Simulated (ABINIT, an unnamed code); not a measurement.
# NaHO (Cmcm): G0W0 on several meshes in ABINIT

Wanted: mesh dependence and cost of G0W0 for NaHO (Cmcm).

Main program and level: ABINIT 10.8.3; LDA and many-body steps on it, plane waves.

Most raw output is cut from this account.

### Step 1. The structure

Symmetry: Cmcm, No. 63, orthorhombic system. Conventional cell: a = 3.369 Å, b = 10.903 Å, c = 3.353 Å, α = 90.00°, β = 90.00°, γ = 90.00°. Nearest to Na lie 5 O at 2.28 to 2.40 Å. Nearest to H lie 1 O at 0.97 Å. Nearest to O lie 1 H at 0.97 Å and 5 Na at 2.28 to 2.40 Å. Farther neighbours and most contacts between anions are not listed.

Structure file:

```cif
data_structure
_symmetry_space_group_name_H-M 'P 1'
_symmetry_Int_Tables_number 1
_cell_length_a 5.7055
_cell_length_b 5.7055
_cell_length_c 3.3531
_cell_angle_alpha 90.000
_cell_angle_beta 90.000
_cell_angle_gamma 145.660
_cell_volume 61.57
loop_
_atom_site_label
_atom_site_type_symbol
_atom_site_fract_x
_atom_site_fract_y
_atom_site_fract_z
_atom_site_occupancy
Na1 Na 0.33931 0.66069 0.25000 1
Na2 Na 0.66069 0.33931 0.75000 1
H3 H 0.04196 0.95804 0.25000 1
H4 H 0.95804 0.04196 0.75000 1
O5 O 0.86953 0.13047 0.75000 1
O6 O 0.13047 0.86953 0.25000 1
```

The cell and positions are those that the Materials Project relaxed with its own functionals (PBE, PBE+U or r2SCAN), kept fixed.

### Step 2. Empty states on the mesh, 4×4×4 mesh, 207 bands

This step: ABINIT 10.8.3; DFT, LDA, plane waves, norm-conserving pseudopotentials.

The sums over transitions need many empty states on a uniform mesh; this step solves for them.

File run.abi:

```
acell 3*1.0 Angstrom
rprim 
  1.684293693600 -5.451258420600 0.000000000000
  1.684293693600 5.451258420600 0.000000000000
  0.000000000000 0.000000000000 3.353144600000
ntypat 3
znucl 11 1 8
natom 6
typat 1 1 2 2 3 3
xred 
  0.339311000000 0.660689000000 0.250000000000
  0.660689000000 0.339311000000 0.750000000000
  0.041956340000 0.958043660000 0.250000000000
  0.958043660000 0.041956340000 0.750000000000
  0.869525650000 0.130474350000 0.750000000000
  0.130474350000 0.869525650000 0.250000000000
pp_dirpath "pseudos"
pseudos "Na.upf, H.upf, O.upf"
ecut 38
ngkpt 4 4 4
nshiftk 1
shiftk 0 0 0
kptopt 1
chksymbreak 0
irdden 1
istwfk *1
nband 207
prtvol 0
optdriver 6
gwr_task "HDIAGO"
paral_kgb 0
occopt 1
indata_prefix "in"
outdata_prefix "out"
tmpdata_prefix "tmp"
```

The run is started by

```sh
> OMP_NUM_THREADS=1 mpirun -n 8 abinit run.abi > log
```

Elapsed: 85 s, on 8 MPI ranks of AMD EPYC 9R45, shared host; peak memory 9.8 GiB.

This step gave:

```
gap                                                           : 2.901 eV
k of the valence top                                          : 0, 0, 0
k of the conduction bottom                                    : 0, 0, 0
least direct gap                                              : 2.901 eV
k points computed                                             : 21
lowest point of the top converged band, above the valence top : 111.7697 eV
```

On this mesh the gap is 2.901 eV.

The density comes from a self-consistent run that is not shown.

### Step 3. Screening, 4×4×4 mesh, 90 bands, screening to 141.5 eV

The RPA dielectric matrix is built and inverted for each q.

This step: RPA screening on LDA, plane waves, norm-conserving pseudopotentials.

Changes to run.abi since step 2:

```diff
@@ -24,10 +24,11 @@
 chksymbreak 0
-irdden 1
 istwfk *1
-nband 207
-prtvol 0
-optdriver 6
-gwr_task "HDIAGO"
-paral_kgb 0
 occopt 1
+irdwfk 1
+optdriver 3
+nband 90
+ecuteps 5.2
+inclvkb 2
+awtr 1
+symchi 1
 indata_prefix "in"
@@ -35 +36,2 @@
 tmpdata_prefix "tmp"
+fftgw 31
```

The job ended after 44 s (8 MPI ranks; peak memory 4.1 GiB).

This step gave:

| Item | Value |
| --- | --- |
| ε∞ with local fields, on this mesh, along the program's q direction | 2.450 |
| the same without local fields | 2.619 |
| plasma frequency | 26.77 eV |
| plane waves in the screening matrix | 243 |

Local fields lower ε∞ by 6 %. On a Γ-centred mesh this coarse the value itself is usually too large, while a short band sum pulls it down.

### Step 4. 4×4×4

The self-energy is evaluated for the states that the input lists, and the levels follow from it, in one-shot runs by the linearised quasiparticle equation.

This step: G0W0 on LDA, plane waves, norm-conserving pseudopotentials.

Changes to run.abi since step 3:

```diff
@@ -27,8 +27,15 @@
 irdwfk 1
-optdriver 3
+optdriver 4
 nband 90
+gwcalctyp 0
+ecutsigx 38
+symsigma 1
+nkptgw 1
+kptgw 
+  0.0000000000 0.0000000000 0.0000000000
+bdgw 
+  15 18
 ecuteps 5.2
-inclvkb 2
-awtr 1
-symchi 1
+irdscr 1
+ppmodel 1
 indata_prefix "in"
```

Elapsed: 4.2 s, on 8 MPI ranks; peak memory 2.2 GiB; 32 s of CPU time.

Numbers from this step:

```yaml
g0w0_gap_on_the_points_computed: 5.847 eV
starting_gap_on_the_mesh: 2.901 eV
k_of_the_valence_top: 0, 0, 0
k_of_the_conduction_bottom: 0, 0, 0
z_at_the_valence_top: 0.789
z_at_the_conduction_bottom: 0.864
least_direct_g0w0_gap_on_the_computed_points: 5.847 eV
```

The gap on the mesh goes from 2.90 eV to 5.85 eV, a correction of +2.95 eV.

### Step 5. Empty states on the mesh, 6×6×6 mesh, 98 bands

This step: DFT, LDA, plane waves, norm-conserving pseudopotentials.

Changes to run.abi since step 4:

```diff
@@ -19,3 +19,3 @@
 ecut 38
-ngkpt 4 4 4
+ngkpt 6 6 6
 nshiftk 1
@@ -24,18 +24,10 @@
 chksymbreak 0
+iscf -2
+irdden 1
 istwfk *1
-occopt 1
-irdwfk 1
-optdriver 4
-nband 90
-gwcalctyp 0
-ecutsigx 38
-symsigma 1
-nkptgw 1
-kptgw 
-  0.0000000000 0.0000000000 0.0000000000
-bdgw 
-  15 18
-ecuteps 5.2
-irdscr 1
-ppmodel 1
+nband 98
+nbdbuf 8
+tolwfr 1e-09
+nstep 60
+prtvol 0
 indata_prefix "in"
@@ -43,2 +35 @@
 tmpdata_prefix "tmp"
-fftgw 31
```

It took 47 s on 8 MPI ranks; peak memory 1 GiB; 6.2 min of CPU time.

This step gave:

```
gap                                                           : 2.901 eV
k of the valence top                                          : 0, 0, 0
k of the conduction bottom                                    : 0, 0, 0
least direct gap                                              : 2.901 eV
k points computed                                             : 52
lowest point of the top converged band, above the valence top : 60.3412 eV
```

On this mesh the gap is 2.901 eV.

### Step 6. Screening, 6×6×6 mesh, 90 bands, screening to 141.5 eV

This step: RPA screening on LDA, plane waves, norm-conserving pseudopotentials.

Changes to run.abi since step 5:

```diff
@@ -24,10 +24,11 @@
 chksymbreak 0
-iscf -2
-irdden 1
 istwfk *1
-nband 98
-nbdbuf 8
-tolwfr 1e-09
-nstep 60
-prtvol 0
+occopt 1
+irdwfk 1
+optdriver 3
+nband 90
+ecuteps 5.2
+inclvkb 2
+awtr 1
+symchi 1
 indata_prefix "in"
@@ -35 +36,2 @@
 tmpdata_prefix "tmp"
+fftgw 31
```

Elapsed: 5.4 min, on 8 MPI ranks; peak memory 9.3 GiB.

This step gave:

* ε∞ with local fields, on this mesh, along the program's q direction: 2.385
* the same without local fields: 2.552
* plasma frequency: 26.77 eV
* plane waves in the screening matrix: 243

### Step 7. 6×6×6

This step: G0W0 on LDA, plane waves, norm-conserving pseudopotentials.

Changes to run.abi since step 6:

```diff
@@ -27,8 +27,15 @@
 irdwfk 1
-optdriver 3
+optdriver 4
 nband 90
+gwcalctyp 0
+ecutsigx 38
+symsigma 1
+nkptgw 1
+kptgw 
+  0.0000000000 0.0000000000 0.0000000000
+bdgw 
+  15 18
 ecuteps 5.2
-inclvkb 2
-awtr 1
-symchi 1
+irdscr 1
+ppmodel 1
 indata_prefix "in"
```

Run time: 7.6 s. Hardware: 8 MPI ranks; peak memory 5.5 GiB.

This step gave:

* G0W0 gap on the points computed: 5.831 eV
* starting gap on the mesh: 2.901 eV
* k of the valence top: 0, 0, 0
* k of the conduction bottom: 0, 0, 0
* Z at the valence top: 0.789
* Z at the conduction bottom: 0.865
* least direct G0W0 gap on the computed points: 5.831 eV

Against G0W0 in ABINIT (4×4×4 mesh, 90 bands, screening to 141.5 eV, Godby-Needs plasmon pole), the gap moves by −0.016 eV.

### Step 8. The runs together

Times are wall times on 8 MPI ranks of AMD EPYC 9R45, shared host, good to a factor of about two. A run's time includes the screening step that it read.

```
  run   mesh  bands  screening cutoff (eV)  DFT gap (eV)  gap on the mesh (eV)  direct (eV)  ε∞ used     time
4×4×4  4×4×4     90                  141.5         2.901                 5.847        5.847     2.45     48 s
6×6×6  6×6×6     90                  141.5         2.901                 5.831        5.831     2.38  5.5 min
```

### Step 9. Outcome

| Property | Result |
| --- | --- |
| 4×4×4 | 5.847 eV |
| 6×6×6 | 5.831 eV |
| known limits | not at the basis limit; coarse k mesh |

6×6×6: −0.016 eV against 4×4×4. Bands and cutoff are finite, so the gap is not at the basis limit. The miss can reach some tenths of an eV and take either sign; the mesh is an error of its own. In the G0W0 runs levels were corrected at 1 k point alone, so a gap called «on the mesh» is the least over those, and an edge elsewhere would be missed. The 4×4×4 mesh is coarse for this cell, which bears on the long-range parts of exchange and screening.

[Paths, hosts, dates, memory and timing lines, banners, echoed tables and standing remarks are left out of the program output.]

[Logs are printed without paths, hosts, clocks, repeated set-up lines and the standing remarks that a program may print on its own settings, such as how far it seeks lower states.]

[Runs of the session that timed out or met a known fault of the program may be left out.]

[Hosts, paths, dates, database ids (printed as entryN), source tags and the programs' standing remarks are cut or masked in the printed files.]

[G0W0 gaps are taken among the corrected bands and points alone; a level outside them can change the order at an edge.]

[Where the unnamed code stands beside ABINIT at settings called matched, ABINIT's density can come from a denser mesh and the files from another edition; pairs whose starting gaps differed by over 0.03 eV were left out, so agreement reads better than it is.]
